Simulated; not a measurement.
# GdCd: exchange against strain, a fit and a prediction

How does one exchange coupling of GdCd follow strain? One row of the series is withheld as a test of the fit.

Program: an electronic-structure code. Level of theory: PBEsol with U = 6 eV on Gd f; plane-wave spin-polarised DFT, collinear, default PAW files, exchange couplings from one run's states. Results are calculated unless marked as measured.

### 1. Set-up

The structure is cubic, space group Pm-3m (No. 221). The conventional cell has a = 3.760 Å, b = 3.760 Å, c = 3.760 Å, α = 90.00°, β = 90.00°, γ = 90.00°. Nearest to Gd lie 8 Cd at 3.26 Å. Nearest to Cd lie 8 Gd at 3.26 Å. Farther neighbours are not listed.

### 2. The reference run

input.yaml reads:

```yaml
crystal:
  lattice:
    - [3.75958674, 0.0, 0.0]
    - [0.0, 3.75958674, 0.0]
    - [0.0, 0.0, 3.75958674]
  atoms:
    - { symbol: Gd, position: [0.5, 0.5, 0.5], spin: 7.3 }
    - { symbol: Cd, position: [0.0, 0.0, 0.0] }
magnetization:
  spin_polarized: true
kpoints:
  mp_grid: { grid: [10, 10, 10] }
  band_path:
    path:
      - [0.0, 0.0, 0.0]
      - [0.0, 0.5, 0.0]
      - [0.5, 0.5, 0.0]
      - [0.0, 0.0, 0.0]
      - [0.5, 0.5, 0.5]
      - [0.0, 0.5, 0.0]
      - [0.5, 0.5, 0.5]
    npoints: 11
hamiltonian:
  xc: pbesol
  hubbard: { sites: [{ species: Gd, l: f, u_eff: 6.0 }] }
scf:
  occupations: { method: fermi_dirac, width: 0.1 }
  lower_state_search: "off"
output:
  write_bands: true
  eigenstates:
    nscf_kmesh: { grid: [12, 12, 12] }
    top_band: c57
    exchange_couplings: { magnetic: [{ species: Gd }] }
checkpoint:
  read: ground.run
```

The run is started by

```sh
> dft run input.yaml --threads 2 --pin off --max-ram 5120MiB --backend cpu --events-out ev --progress --plain --runs-dir out
```

Numbers of over 12 decimals in the logs are rounded to 6 here.

The log of the run:

```text
[...]
k-point 0 ↑: bands = [... 15 lower, 5.0096, 5.0234, 5.0234, 5.0234, 5.0431, 6.4944, 12.9884, 12.9884, ... 5 higher]
  k-point 1 ↑: bands = [... 15 lower, 5.0197, 5.0276, 5.0712, 5.0712, 5.1008, 6.6378, 12.9826, 13.0001, ... 5 higher]
  k-point 2 ↑: bands = [... 15 lower, 5.0256, 5.0699, 5.1237, 5.1237, 5.1721, 7.0578, 12.7584, 13.0317, ... 5 higher]
  k-point 55 ↓: bands = [... 15 lower, 11.9307, 13.1614, 16.2733, 16.2733, 16.2733, 16.3561, 16.3561, 16.3561, ... 5 higher]
Occupation matrices written to <dir>
[key lines of the parts left out:]
SCF converged after 2 iterations
Magnetization: 7.7458 μB (22.8729 up, 15.1271 down)
Free energy (F): -17412.637360 eV
Fermi energy:    13.411190 eV
```

It took 4.9 min on 2 threads of Arm Neoverse V2, shared host; peak memory 2.2 GiB; 9.8 min of CPU time.

The state is ferromagnetic, the couplings are taken by the formula for constrained moments, and E = −Σ J_ij e_i·e_j over ordered pairs of unit vectors. The series follows the Gd–Gd pairs at 3.76 Å that are the strongest in this run. The other runs scale the cell and the atoms with it by 1 + ε, without relaxing, and converge the same order anew.

### 3. The series

| strain ε (%) | J (meV) | mean-field temperature (K) | largest moment (μB) | cheapest rotation on the mesh | gap |
| --- | --- | --- | --- | --- | --- |
| -4 | 3.349 | 248 | 7.32 | not negative | none |
| -2 | 3.053 | 225 | 7.33 | not negative | none |
| -1 | ? | ? | ? | ? | ? |
| 0 | 2.8 | 201 | 7.34 | not negative | none |
| +1 | 2.742 | 192 | 7.34 | not negative | none |
| +2 | 2.643 | 181 | 7.35 | not negative | none |
| +4 | 2.468 | 160 | 7.36 | not negative | none |

The cheapest rotation is the lowest energy of a small turn of the moments; a negative one marks a state that is not the lowest by its couplings. Wanted: J at strain ε = -1 %.

### 4. The fit

J is a net of several terms, and no law is assured; as a first guess try a power of the distance, |J| ∝ d^(−n), a straight line of ln|J| against ln(1 + ε): ln|J| = a + b ln(1 + ε), with n = −b.

| x = ln(1 + ε) | y = ln\|J\| | x − x̄ | y − ȳ | fit |
| --- | --- | --- | --- | --- |
| -0.04082 | 1.209 | -0.0421 | 0.169 | 1.199 |
| -0.02020 | 1.116 | -0.0215 | 0.0764 | 1.121 |
| 0 | 1.030 | -0.00132 | -0.0101 | 1.045 |
| 0.009950 | 1.009 | 0.00863 | -0.0310 | 1.007 |
| 0.01980 | 0.9719 | 0.0185 | -0.0678 | 0.9700 |
| 0.03922 | 0.9034 | 0.0379 | -0.136 | 0.8968 |

With x̄ = 0.001325 and ȳ = 1.040, least squares gives b = Σ(x − x̄)(y − ȳ)/Σ(x − x̄)² = -3.771 and a = ȳ − b x̄ = 1.045. At x = -0.01005 the line gives y = 1.083, so J = 2.95 meV.

### 5. What came out

```json
{"J predicted by the fit": "2.95 meV", "J of the withheld run": "2.92 meV", "mean-field temperature of the withheld run": "213 K", "largest moment of the withheld run": "7.33 μB", "its cheapest rotation and gap": "not negative, none"}
```

**Reading.** The fit predicts 2.95 meV, and the withheld run gave 2.92 meV: a miss of 1.0 %. The line holds the rows used within 2 % of J. The mean exponent is n = 3.8; between neighbouring rows it runs from 2.1 to 4.5.

What this leaves open: Computed site moments are counted inside spheres whose size follows the cell. Atoms were strained with the cell and not relaxed. Couplings of f moments are uncertain: rigid ones can be several times the constrained ones, and both can miss. Temperatures are mean-field values for classical spins, which lie above the model's own transition. Against total energies, these couplings put the other orders at 17 meV («antiferro q=(0,0,1/2) +−», self-consistent 36), 24 meV («antiferro q=(0,1/2,1/2) +−», self-consistent 49) and 45 meV («antiferro q=(1/2,1/2,1/2) +−», self-consistent 74) a magnetic atom above «ferro +» (free energies at a smearing of 0.1 eV; pairs out to 11.3 Å, the last 1 Å of which moves the sums by up to 0.064 meV; q in fractions of the reciprocal vectors of the smallest cell). The cell is a computed entry of a database, at its computed volume; whether it is the phase that this substance takes at low temperature was not checked, so the results belong to this structure alone. Left out of this account: 2 Monte Carlo runs that failed a check (kept pairs that miss the full mean field or do not join the spins in all directions, a cold end out of equilibrium, or a doubtful anisotropy). The program's own search for lower states was off in the run that this rests on. The 4f shell is half filled, so it carries no orbital moment to first order.

[Logs and program files are shortened in this print: banners, set-up blocks, solver, clock and traceback lines can be left out without a mark of their own.]

[Logs are printed without paths, hosts, clocks, repeated set-up lines and the standing remarks that a program may print on its own settings, such as how far it seeks lower states.]

[Hosts, paths, dates, database ids (printed as entryN), source tags and the programs' standing remarks are cut or masked in the printed files.]

[Where a cell is said to come from a database of computed structures, the database is the Materials Project.]
